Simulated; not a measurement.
# Monolayer T-MgBr2 in a field along the normal: induced dipole (PBEsol)

A gate puts a field across monolayer T-MgBr2. How large is the induced dipole, and what happens to the gap?

All values are computed: unnamed code, PBEsol, plane waves, no spin–orbit coupling; sawtooth field with a dipole correction, atoms held at their zero-field places, cell area 12.57 Å². The field is the one in the vacuum. Energy changes count from the zero-field run.

| field (V/Å) | dipole (e·Å) | energy change (meV) | gap on the path (eV) |
| --- | --- | --- | --- |
| 0.05 | 0.015 | -0.4 | 4.85 |
| 0.1 | ? | ? | ? |
| 0.2 | 0.061 | -6.1 | 4.82 |
| 0.3 | 0.091 | -13.7 | 4.80 |
| 0.4 | 0.122 | -24.4 | 4.75 |

**Fit.** A least-squares line through the shown values, as rounded, is dipole = 0.000 + 0.305 × field (V/Å); it misses them by 0.001 e·Å at most. The fit misses the rows by 0.000 e·Å on average, and their plain mean by 0.034 e·Å, so the fit does better. The slope is the electronic polarisability of the cell, α = 0.305 e·Å²/V. It also sets the energy, −αF²/2 for a sheet without a dipole of its own: -24.4 meV at 0.4 V/Å. From the weakest to the strongest field the gap on the path changes by -0.10 eV.

**The withheld row.** The prediction is 0.000 + 0.305 × (0.1) = 0.030 e·Å. The run gave dipole 0.030 e·Å, energy change -1.5 meV, gap on the path 4.84 eV. The miss in dipole is +0.000 e·Å, within the scatter of the fitted rows. The mean of the shown rows would have missed by -0.042 e·Å.

Ions don't move, so the lattice part of the screening is missing; semilocal functionals overestimate polarisabilities somewhat.

Measured cost of this study's runs, whether or not they are used above (MgBr2, 3 atoms, cutoff 420 eV), all on 4 threads of Arm Neoverse V1, shared host:

| run | level | k-mesh | runs | wall time |
| --- | --- | --- | --- | --- |
| relaxation of atoms | PBEsol+D3(BJ) | 6×6×1 | 1 | 2.5 s |
| SCF, states at listed k-points and DOS | PBEsol | 12×12×1 | 1 | 4.7 s |
| SCF and bands | PBEsol | 12×12×1 | 5 | 8.7 to 9.1 s each |
